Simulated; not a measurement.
## CdAg (Pm-3m): Grüneisen parameters

Does CdAg (Pm-3m) expand much on heating, by its phonons?

Main program and level: unnamed code; DFT PBEsol, scalar-relativistic, plane waves, PAW; PAW set soft_1.

## (1) Starting point

The structure is cubic, space group Pm-3m (No. 221). The conventional cell has a = 3.310 Å, b = 3.310 Å, c = 3.310 Å, α = 90.00°, β = 90.00°, γ = 90.00°. Cd has 8 Ag at 2.87 Å nearest. Ag has 8 Cd at 2.87 Å nearest. Farther neighbours are not listed.

Structure file:

```cif
data_structure
_symmetry_space_group_name_H-M 'P 1'
_symmetry_Int_Tables_number 1
_cell_length_a 3.3100
_cell_length_b 3.3100
_cell_length_c 3.3100
_cell_angle_alpha 90.000
_cell_angle_beta 90.000
_cell_angle_gamma 90.000
_cell_volume 36.26
loop_
_atom_site_label
_atom_site_type_symbol
_atom_site_fract_x
_atom_site_fract_y
_atom_site_fract_z
_atom_site_occupancy
Cd1 Cd 0.50000 0.50000 0.50000 1
Ag2 Ag 0.00000 0.00000 0.00000 1
```

## (2) Response at finite wavevector

The cell comes from relaxations at this level that are not shown. Stability and thermal properties need the whole zone. Linear response on a 4×4×4 q mesh gives force constants as far as a supercell of that size would.

The input, input.yaml:

```yaml
crystal:
  lattice:
    - [3.3099760441, 0.0, 0.0]
    - [0.0, 3.3099760441, 0.0]
    - [0.0, 0.0, 3.3099760441]
  atoms:
    - { symbol: Cd, position: [0.5, 0.5, 0.5] }
    - { symbol: Ag, position: [0.0, 0.0, 0.0] }
kpoints:
  mp_grid: { grid: [12, 12, 12] }
hamiltonian:
  xc: pbesol
  pseudopotentials: { kind: paw, paw: { folder: soft_1 }, xc_functional: pbe }
scf:
  occupations: { method: methfessel_paxton, width: 0.2 }
output:
  eigenvalues: true
phonons:
  method: dfpt
  qmesh: [4, 4, 4]
  temperatures: { t_max: 1000, t_step: 50 }
  qpath:
    path:
      - [[0.0, 0.0, 0.0], [0.0, 0.5, 0.0], [0.5, 0.5, 0.0], [0.0, 0.0, 0.0], [0.5, 0.5, 0.5], [0.0, 0.5, 0.0]]
      - [[0.5, 0.5, 0.5], [0.5, 0.5, 0.0]]
    npoints: 10
```

Command:

```sh
$ dft run input.yaml --threads 4 --pin off --max-ram 10240MiB --backend cpu --events-out ev --progress --plain --runs-dir out
```

Numbers of over 12 decimals in the logs are rounded to 6 here.

Output:

```text
Engine: dft, x86_64-unknown-linux-gnu
Pseudopotentials: kind: paw
Pseudopotential: Cd, paw, valence charge 20, recommended cutoff 420 eV (normal), soft_1/Cd.paw
Pseudopotential: Ag, paw, valence charge 19, recommended cutoff 420 eV (normal), soft_1/Ag.paw
Functional definition: PBEsol
  exchange = pbesol_x
  correlation = pbesol_c
Crystal: 2 atoms, lattice volume = 36.264 Å³
Basis set: ecut = 420 eV, 739 PW (Γ), exchange–correlation on 48×48×48 points (8 copies of the dense FFT grid, shifted against one another)
Bands: 24, of which v1, the nominal top of the filled ones, is band 20 counted from 1 (19 counted from 0)
Symmetry: 48 space group operations
k-points: 84 of 1728
Non-local potential: Cd, projectors of the file, l = 0: 3, l = 1: 2, l = 2: 2, l = 3: 1
Non-local potential: Ag, projectors of the file, l = 0: 3, l = 1: 2, l = 2: 2, l = 3: 1
PAW form: soft (Blöchl's): semilocal exchange-correlation on the pseudo side does not see the compensation charge
PAW frozen core: Cd, regenerated for the run's functional, and the local potential with it (the file was generated under x = pbe(κ = 0.804, μ = 0.219515), c = pbe(β = 0.066725))
PAW frozen core: Ag, regenerated for the run's functional, and the local potential with it (the file was generated under x = pbe(κ = 0.804, μ = 0.219515), c = pbe(β = 0.066725))
PAW one-centre angular grid: Cd, 590 points (default); XC on 64 Gauss nodes
PAW one-centre angular grid: Ag, 590 points (default); XC on 64 Gauss nodes
Initial density: superposition of atomic densities (chi_scale 0.1, normalization cell, long waves kept (reshape's long-wave potential 0.00 eV rms))
Initial wavefunctions: pseudopotential atomic-orbital guess
Functional: x = pbesol(κ = 0.804, μ = 0.123457), c = pbesol(β = 0.046)
SCF iter   1: F=—  HF=-15707.460596 eV  |F-HF|=—  |Δ(HF+E_count)|=         —  Δρ=9.27e-2  dr2=3.68e0  ethr=3.10e-3  ⟨swp⟩=4.6  Hψ=7363  notcnv=0
preconditioner: auto → Kerker (q_TF=auto, 2.762 Å⁻¹)  [metal: Δε(μ)=0.062 eV  Ē_g=12.563 eV  σ=0.200 eV  W_gap=0.26  n_scr=18 (ndim 8)  ℏωp=29.6 eV  f_vac=0.000  D(μ)=0.69/eV (n_scr^D=0)]
SCF iter   2: F=—  HF=-15706.651186 eV  |F-HF|=—  |Δ(HF+E_count)|=   8.09e-1  S|Δr|=    0.00e0  Δρ=2.42e-2  dr2=2.35e-1  ethr=3.10e-3  ⟨swp⟩=2.0  Hψ=4248  notcnv=0  defer=31
SCF iter   3: F=—  HF=-15706.596493 eV  |F-HF|=—  |Δ(HF+E_count)|=   5.47e-2  S|Δr|=    0.00e0  Δρ=1.23e-2  dr2=4.75e-2  ethr=6.03e-4  ⟨swp⟩=1.0  Hψ=2656  notcnv=0  defer=31
SCF iter   4: F=—  HF=-15706.590333 eV  |F-HF|=—  |Δ(HF+E_count)|=   6.16e-3  S|Δr|=    0.00e0  Δρ=2.93e-3  dr2=1.85e-3  ethr=1.22e-4  ⟨swp⟩=2.4  Hψ=3110  notcnv=0  defer=31
SCF iter   5: F=—  HF=-15706.590396 eV  |F-HF|=—  |Δ(HF+E_count)|=   6.32e-5  S|Δr|=    0.00e0  Δρ=7.52e-4  dr2=1.05e-4  ethr=4.74e-6  ⟨swp⟩=2.3  Hψ=3239  notcnv=0  defer=31
SCF iter   6: F=—  HF=-15706.590384 eV  |F-HF|=—  |Δ(HF+E_count)|=   1.25e-5  S|Δr|=    0.00e0  Δρ=2.24e-4  dr2=1.37e-5  ethr=2.68e-7  ⟨swp⟩=2.0  Hψ=3212  notcnv=0  defer=31
SCF iter   7: F=—  HF=-15706.590379 eV  |F-HF|=—  |Δ(HF+E_count)|=   4.68e-6  S|Δr|=    0.00e0  Δρ=3.02e-5  dr2=2.26e-7  ethr=3.53e-8  ⟨swp⟩=2.8  Hψ=3237  notcnv=0  defer=31
SCF iter   8: F=—  HF=-15706.590384 eV  |F-HF|=—  |Δ(HF+E_count)|=   5.24e-6  S|Δr|=    0.00e0  Δρ=6.14e-6  dr2=1.05e-8  ethr=5.80e-10  ⟨swp⟩=2.1  Hψ=2918  notcnv=0  defer=31
SCF iter   9: F=—  HF=-15706.590384 eV  |F-HF|=—  |Δ(HF+E_count)|=  4.20e-10  S|Δr|=    0.00e0  Δρ=5.13e-7  dr2=1.20e-10  ethr=2.70e-11  ⟨swp⟩=2.0  Hψ=2419  notcnv=0  defer=31
SCF iter  10: F=-15706.590384 eV  HF=-15706.590384 eV  |F-HF|=3.64e-12  |Δ(HF+E_count)|=  7.28e-12  S|Δr|=    0.00e0  Δρ=1.35e-7  dr2=9.13e-12  ethr=1.00e-12  ⟨swp⟩=6.6  Hψ=8630  notcnv=0
the search or the solves at the SCF's close seem to have found levels that the self-consistency loop had missed (the run counts 1). By its estimate they hold under 1e-12 electrons; where the run keeps them, the occupations were computed again with them
SCF 1 converged in 10 iterations: F = -15706.590384 eV  dr2 = 9.13e-12
  greatest PAW one-centre occupation: 1.001 electrons in one spin orbital (limit 2), on the Ag atom at site 1 (counted from 0), in its partial waves of l = 0
phonons: the bands overlap, so this run is a metal and interpolates without the dipole-dipole term. If the crystal is really an insulator or semiconductor, its LO-TO splitting is missing
NSCF: frozen V_eff on 84 k-points
WARN: eigensolver did not converge in 4 slots of this pass, the one above among them; of largest residual over every band (k=46): 1 band(s) unlocked (lowest unlocked band 23, counted from 0; max residual 6.53e-6 eV among the unlocked bands, 6.53e-6 eV over every band); of lowest unlocked band (k=21): band 23
NSCF: frozen V_eff on 196 k-points
DFPT response loops at q = (0, 0, 0) (fractional): preconditioner auto → Kerker (q_TF=auto, 2.762 Å⁻¹) (partly filled bands, converged f_vac=0.000); β = 1.00, the filter's whole step (`scf.mixing.beta` (0.50) is not read by the response loops under this deck's `scf.mixing.preconditioner`; to damp them name `kerker` or `kerker_dos`, under which they read `scf.mixing.beta`, and type it under 1.00, their step now; both keys bind the ground state too); Broyden in place of MSR1
NSCF: frozen V_eff on 1176 k-points
DFPT response loops at q = (0, 0, 0.25) (fractional): mixed as the last ones told, above
NSCF: frozen V_eff on 686 k-points
DFPT response loops at q = (0, 0, -0.5) (fractional): mixed as the last ones told, above
NSCF: frozen V_eff on 2016 k-points
DFPT response loops at q = (0, 0.25, 0.25) (fractional): mixed as the last ones told, above
NSCF: frozen V_eff on 1176 k-points
DFPT response loops at q = (0, 0.25, -0.5) (fractional): mixed as the last ones told, above
NSCF: frozen V_eff on 686 k-points
DFPT response loops at q = (0, -0.5, -0.5) (fractional): mixed as the last ones told, above
NSCF: frozen V_eff on 1872 k-points
DFPT response loops at q = (0.25, 0.25, 0.25) (fractional): mixed as the last ones told, above
NSCF: frozen V_eff on 2016 k-points
DFPT response loops at q = (0.25, 0.25, -0.5) (fractional): mixed as the last ones told, above
NSCF: frozen V_eff on 1176 k-points
DFPT response loops at q = (0.25, -0.5, -0.5) (fractional): mixed as the last ones told, above
NSCF: frozen V_eff on 392 k-points
DFPT response loops at q = (-0.5, -0.5, -0.5) (fractional): mixed as the last ones told, above
SCF converged after 10 iterations
Stability not checked: this state was not tested for a lower state beside it, because cold or Methfessel-Paxton smearing, or corrected tetrahedra, fill the levels in a way that the test cannot read (fill_not_monotonic; see scf.lower_state_search)
Free energy (F): -15706.590384 eV
Harris-Foulkes:  -15706.590384 eV  (|F-HF|=3.64e-12)
Internal energy: -15706.590937 eV  (E = F + TS)
E sigma→0 (E₀):  -15706.590522 eV
Entropy (-TS):   0.000552 eV (0.276 meV/atom)
Fermi energy:    16.936628 eV
--- Per-component energies (eV) ---
  E_band       = -595.999252
  E_kinetic    = 908.277319
  E_local      = -4828.832696  (includes V_loc(G=0)·N_el)
  E_nonlocal   = 155.834263
  E_hartree    = 2309.814641
  E_xc         = -314.731943
  E_vxc        = -398.155755  (∫ρ·V_xc dr)
  E_paw        = -7915.271171  (= ΣΔE_a)
  E_vpaw       = -1052.752391  (= ΣTr[D̂ρ^β])
  E_aug_tail   = 0.000618  (compensation charges beyond the density's cutoff)
  E_ewald      = -6022.346669
  E_core_change = 0.664701  (= ΣΔE_core)
  E_smearing   = 0.000552  (= −TS)
  E_closure    = -0.000000  (closes the sum)
  Σ components = -15706.590384   (vs F -15706.590384, Δ=0.00e0)
--- Band table (eV; the first three rows and the last of 84) ---
  k-point 0: bands = [... 16 lower, 12.6732, 12.6732, 12.6732, 21.9813, 21.9813, 21.9813, 26.7931, 27.8996]
  k-point 1: bands = [... 16 lower, 12.6191, 12.6191, 12.6609, 21.1372, 22.1775, 22.1775, 27.1016, 27.9181]
  k-point 2: bands = [... 16 lower, 12.4775, 12.4775, 12.6270, 19.4721, 22.7437, 22.7437, 27.2534, 27.9752]
  k-point 83: bands = [... 16 lower, 12.9501, 12.9501, 19.4345, 21.1550, 21.1550, 21.1550, 21.3249, 21.3249]
--- Phonons (Γ-DFPT): 2 representative perturbations + reference (Σ response iterations 6) ---
  ASR residual: 9.764e-5 → 0.000e0 eV/Å²; symmetrization residual: 2.308e-5 eV/Å²
  ASR residual per site (eV/Å²): 9.76e-5 1.24e-5
  Γ frequencies (cm⁻¹): 0.00 0.00 0.00 135.73 135.73 135.73
--- Phonons (arbitrary-q DFPT): 10 irreducible q on the 4×4×4 mesh ---
  q = [0.0000, 0.0000, 0.0000] (star 1, of the zone-centre solve; hermiticity 1.24e-5, symmetrization 8.00e-12): -0.00 -0.00 0.00 135.73 135.73 135.73
  q = [0.0000, 0.0000, 0.2500] (star 6, 4 solved perturbations in 1848 linear systems a pass and spin channel, the states on 588 of 1728 k-point pairs; hermiticity 8.20e-6, symmetrization 3.56e-12): 54.58 54.58 72.07 126.05 126.05 136.71
  q = [0.0000, 0.0000, -0.5000] (star 3, 4 solved perturbations in 1078 linear systems a pass and spin channel, the states on 343 of 1728 k-point pairs; hermiticity 8.70e-10, symmetrization 1.43e-8): 94.36 94.36 96.20 96.20 106.13 123.34
  q = [0.0000, 0.2500, 0.2500] (star 12, 4 solved perturbations in 3108 linear systems a pass and spin channel, the states on 1008 of 1728 k-point pairs; hermiticity 7.26e-6, symmetrization 1.12e-12): -6.37 73.45 94.94 116.30 116.93 148.96
  q = [0.0000, 0.2500, -0.5000] (star 12, 6 solved perturbations on 588 of 1728 k-point pairs; hermiticity 2.31e-6, symmetrization 4.42e-8): 49.19 52.27 98.11 98.60 143.85 148.90
  q = [0.0000, -0.5000, -0.5000] (star 3, 4 solved perturbations in 1078 linear systems a pass and spin channel, the states on 343 of 1728 k-point pairs; hermiticity 3.26e-6, symmetrization 1.33e-10): -16.99 -16.99 100.41 104.07 160.38 160.38
  q = [0.2500, 0.2500, 0.2500] (star 8, 2 solved perturbations on 936 of 1728 k-point pairs; hermiticity 1.87e-6, symmetrization 6.62e-12): 49.18 49.18 77.94 131.60 135.56 135.56
  q = [0.2500, 0.2500, -0.5000] (star 12, 4 solved perturbations in 3108 linear systems a pass and spin channel, the states on 1008 of 1728 k-point pairs; hermiticity 2.26e-6, symmetrization 3.74e-8): 46.50 53.90 92.91 104.86 142.58 147.77
  q = [0.2500, -0.5000, -0.5000] (star 6, 4 solved perturbations in 1848 linear systems a pass and spin channel, the states on 588 of 1728 k-point pairs; hermiticity 1.05e-6, symmetrization 1.51e-9): 46.83 46.83 93.68 102.47 144.59 144.59
  q = [-0.5000, -0.5000, -0.5000] (star 1, 2 solved perturbations on 196 of 1728 k-point pairs; hermiticity 3.42e-13, symmetrization 3.35e-12): 98.59 98.59 98.59 115.82 115.82 115.82
  sum rule: each row above includes the acoustic sum rule's correction from the zone centre's row sums; it moved no ω² by more than (0.49 cm⁻¹)²
  mesh force constants: q→R imaginary residual 4.12e-18; ASR residual 9.764e-5 → 0.000e0 eV/Å²; symmetrization residual 5.329e-15 eV/Å²
  interpolated dispersion: 62 rows × 6 modes
  density of states and harmonic sums: on the 20×20×20 q-mesh, interpolated from the force constants of a 4×4×4 supercell (no non-analytic term)
  largest difference from the sums on the solved wave vectors: F 9.21e-2 eV, S 1.15e-4 and C_V 2.34e-5 eV/K
  zero-point energy: 0.035759 eV/cell   skipped modes (ω ≤ 0): 26, of them read as no rigid motion or as one in doubt: 23 (5.775e-2 modes/cell left out, lowest -16.99 cm⁻¹)   left out of the sums: 9.69e-3 of the cell's modes: C_V's classical limit lies that fraction below 3 k_B per atom; for a crystal, a wire or a layer, F and S can be off by more, and a phonons.interpolated_qmesh denser along its periods is the remedy for the sampling
```

It took 3.6 min on 4 threads of Intel Xeon Platinum 8488C (Sapphire Rapids), shared host; peak memory 2.2 GiB; 14 min of CPU time.

This step gave:

| Property | Result |
| --- | --- |
| volume per atom | 18.13 Å³ |
| gap on the k-mesh | 0 eV |
| sum-rule residual before enforcement | 9.76e-5 eV/Å² |
| lowest frequency on the path | -16.99 cm⁻¹ |
| point group | m-3m |
| highest frequency on the path or at a solved wavevector | 160.4 cm⁻¹ |
| highest optical mode at the zone centre (no LO-TO term) | 135.7 cm⁻¹ |
| lowest optical zone-centre mode | 135.7 cm⁻¹ |
| lowest mode on the q mesh (acoustic modes at Γ apart) | -16.99 cm⁻¹ |

Frequencies (cm⁻¹) solved at each irreducible wavevector; negative means imaginary. Frequencies by wavevector, by row:

```
q in reciprocal lattice units  star  mode 1  mode 2  mode 3  mode 4  mode 5  mode 6
                        0 0 0     1       0       0       0   135.7   135.7   135.7
                     0 0 0.25     6    54.6    54.6    72.1     126     126   136.7
                     0 0 -0.5     3    94.4    94.4    96.2    96.2   106.1   123.3
                  0 0.25 0.25    12    -6.4    73.5    94.9   116.3   116.9     149
                  0 0.25 -0.5    12    49.2    52.3    98.1    98.6   143.8   148.9
                  0 -0.5 -0.5     3     -17     -17   100.4   104.1   160.4   160.4
               0.25 0.25 0.25     8    49.2    49.2    77.9   131.6   135.6   135.6
               0.25 0.25 -0.5    12    46.5    53.9    92.9   104.9   142.6   147.8
               0.25 -0.5 -0.5     6    46.8    46.8    93.7   102.5   144.6   144.6
               -0.5 -0.5 -0.5     1    98.6    98.6    98.6   115.8   115.8   115.8
```

Symmetry leaves 10 wavevectors to solve. The lowest mode among them, the acoustic zeros apart, lies at q = (0, -0.5, -0.5) and is imaginary, 17.0i cm⁻¹, so the energy falls along it.

## (3) Relaxing at another volume, volume ratio 0.97

The volume is scaled by 0.97 and held; symmetry leaves nothing to relax, so this is a single point. The modes can then be followed against volume.

input.yaml, the sections that differ from step 2:

```yaml
crystal:
  lattice:
    - [3.2765396566, 0.0, 0.0]
    - [0.0, 3.2765396566, 0.0]
    - [0.0, 0.0, 3.2765396566]
  atoms:
    - { symbol: Cd, position: [0.5, 0.5, 0.5] }
    - { symbol: Ag, position: [0.0, 0.0, 0.0] }
output:
  forces: true
  stress: true
  eigenvalues: true
# kpoints, hamiltonian, scf: as in step 2
# phonons: removed
```

Output:

```text
[...]
Crystal: 2 atoms, lattice volume = 35.176 Å³
Basis set: ecut = 420 eV, 691 PW (Γ), exchange–correlation on 48×48×48 points (8 copies of the dense FFT grid, shifted against one another)
Bands: 24, of which v1, the nominal top of the filled ones, is band 20 counted from 1 (19 counted from 0)
Symmetry: 48 space group operations
[...]
k-points: 84 of 1728
[...]
--- Band table (eV; the first three rows and the last of 84) ---
  k-point 0: bands = [... 16 lower, 13.2938, 13.2938, 13.2938, 22.7204, 22.7204, 22.7204, 27.8695, 28.8052]
  k-point 1: bands = [... 16 lower, 13.2354, 13.2354, 13.2800, 21.8783, 22.9245, 22.9245, 28.1491, 28.8212]
  k-point 2: bands = [... 16 lower, 13.0825, 13.0825, 13.2420, 20.1980, 23.5129, 23.5129, 28.2553, 28.8710]
  k-point 83: bands = [... 16 lower, 13.5748, 13.5748, 20.2617, 21.9068, 21.9068, 21.9068, 22.1067, 22.1067]
[key lines of the parts left out:]
SCF converged after 8 iterations
Free energy (F): -15706.579887 eV
Fermi energy:    17.616971 eV
P = ⅓ Tr σ = 3.1947 GPa (31.947 kbar)
```

Elapsed: 0.78 s, on 4 threads; peak memory 0.41 GiB; 2.4 s of CPU time.

Numbers from this step:

* pressure: 3.195 GPa
* volume per atom: 17.59 Å³

The run ends at a pressure of 3.19 GPa.

## (4) Phonons at the other volume, volume ratio 0.97

The phonons are repeated at this volume on the same k and q meshes.

input.yaml: that of step 3 with these lines changed.

```diff
@@ -16,4 +16,11 @@
 output:
-  forces: true
-  stress: true
   eigenvalues: true
+phonons:
+  method: dfpt
+  qmesh: [4, 4, 4]
+  temperatures: { t_max: 1000, t_step: 50 }
+  qpath:
+    path:
+      - [[0.0, 0.0, 0.0], [0.0, 0.5, 0.0], [0.5, 0.5, 0.0], [0.0, 0.0, 0.0], [0.5, 0.5, 0.5], [0.0, 0.5, 0.0]]
+      - [[0.5, 0.5, 0.5], [0.5, 0.5, 0.0]]
+    npoints: 10
```

Output:

```text
[...]
Crystal: 2 atoms, lattice volume = 35.176 Å³
Basis set: ecut = 420 eV, 691 PW (Γ), exchange–correlation on 48×48×48 points (8 copies of the dense FFT grid, shifted against one another)
Bands: 24, of which v1, the nominal top of the filled ones, is band 20 counted from 1 (19 counted from 0)
Symmetry: 48 space group operations
k-points: 84 of 1728
[...]
SCF iter   1: F=—  HF=-15707.469529 eV  |F-HF|=—  |Δ(HF+E_count)|=         —  Δρ=9.50e-2  dr2=3.71e0  ethr=3.10e-3  ⟨swp⟩=4.4  Hψ=7332  notcnv=0
[...]
SCF iter  10: F=-15706.579887 eV  HF=-15706.579887 eV  |F-HF|=1.09e-11  |Δ(HF+E_count)|=  3.82e-11  S|Δr|=    0.00e0  Δρ=1.79e-7  dr2=9.65e-12  ethr=1.00e-12  ⟨swp⟩=6.6  Hψ=8736  notcnv=0
SCF 1 converged in 10 iterations: F = -15706.579887 eV  dr2 = 9.65e-12
[...]
NSCF: frozen V_eff on 84 k-points
[...]
SCF converged after 10 iterations
[...]
Free energy (F): -15706.579887 eV
[...]
Internal energy: -15706.580458 eV  (E = F + TS)
E sigma→0 (E₀):  -15706.580030 eV
Entropy (-TS):   0.000571 eV (0.285 meV/atom)
Fermi energy:    17.616990 eV
[...]
--- Band table (eV; the first three rows and the last of 84) ---
  k-point 0: bands = [... 16 lower, 13.2939, 13.2939, 13.2939, 22.7204, 22.7204, 22.7204, 27.8695, 28.8052]
  k-point 1: bands = [... 16 lower, 13.2355, 13.2355, 13.2801, 21.8783, 22.9245, 22.9245, 28.1491, 28.8212]
  k-point 2: bands = [... 16 lower, 13.0826, 13.0826, 13.2421, 20.1980, 23.5129, 23.5129, 28.2553, 28.8710]
  k-point 83: bands = [... 16 lower, 13.5749, 13.5749, 20.2617, 21.9068, 21.9068, 21.9068, 22.1067, 22.1067]
[...]
ASR residual: 9.189e-5 → 0.000e0 eV/Å²; symmetrization residual: 2.248e-5 eV/Å²
  ASR residual per site (eV/Å²): 9.19e-5 2.30e-5
  Γ frequencies (cm⁻¹): 0.00 0.00 0.00 146.82 146.82 146.82
--- Phonons (arbitrary-q DFPT): 10 irreducible q on the 4×4×4 mesh ---
[...]
interpolated dispersion: 62 rows × 6 modes
[...]
```

Run time: 3.5 min. Hardware: 4 threads; peak memory 2.1 GiB; 14 min of CPU time.

This step gave:

```yaml
sum_rule_residual_before_enforcement: 9.19e-5 eV/Å²
lowest_frequency_on_the_path: -15.08 cm⁻¹
highest_frequency_on_the_path_or_at_a_solved_wavevector: 173.1 cm⁻¹
highest_optical_mode_at_the_zone_centre_no_lo_to_term: 146.8 cm⁻¹
lowest_optical_zone_centre_mode: 146.8 cm⁻¹
lowest_mode_on_the_q_mesh_acoustic_modes_at_gamma_apart: -15.08 cm⁻¹
```

Frequencies (cm⁻¹) solved at each irreducible wavevector; negative means imaginary. Frequencies by wavevector, by row:

```
q in reciprocal lattice units  star  mode 1  mode 2  mode 3  mode 4  mode 5  mode 6
                        0 0 0     1       0       0       0   146.8   146.8   146.8
                     0 0 0.25     6    58.7    58.7    78.1   136.2   136.2   147.3
                     0 0 -0.5     3   102.3   102.3   103.8   103.8   115.7     132
                  0 0.25 0.25    12      -3    78.7   102.8   125.4   126.4   160.8
                  0 0.25 -0.5    12    53.7    56.6   105.5   106.2   155.4   160.3
                  0 -0.5 -0.5     3   -15.1   -15.1   107.7   111.6   173.1   173.1
               0.25 0.25 0.25     8    54.3    54.3    83.5   141.8   146.5   146.5
               0.25 0.25 -0.5    12    51.1    58.1   101.7     113     154   159.1
               0.25 -0.5 -0.5     6      53      53   102.3   110.6   156.3   156.3
               -0.5 -0.5 -0.5     1   108.5   108.5   108.5   124.6   124.6   124.6
```

The highest optical mode at the zone centre (no LO-TO term) is 146.8 cm⁻¹, +11.1 cm⁻¹ against the base run.

(Part 1 of 2 ends here.)

[Logs are printed without paths, hosts, clocks, repeated set-up lines and the standing remarks that a program may print on its own settings, such as how far it seeks lower states.]

[Hosts, paths, dates, database ids (printed as entryN), source tags and the programs' standing remarks are cut or masked in the printed files.]
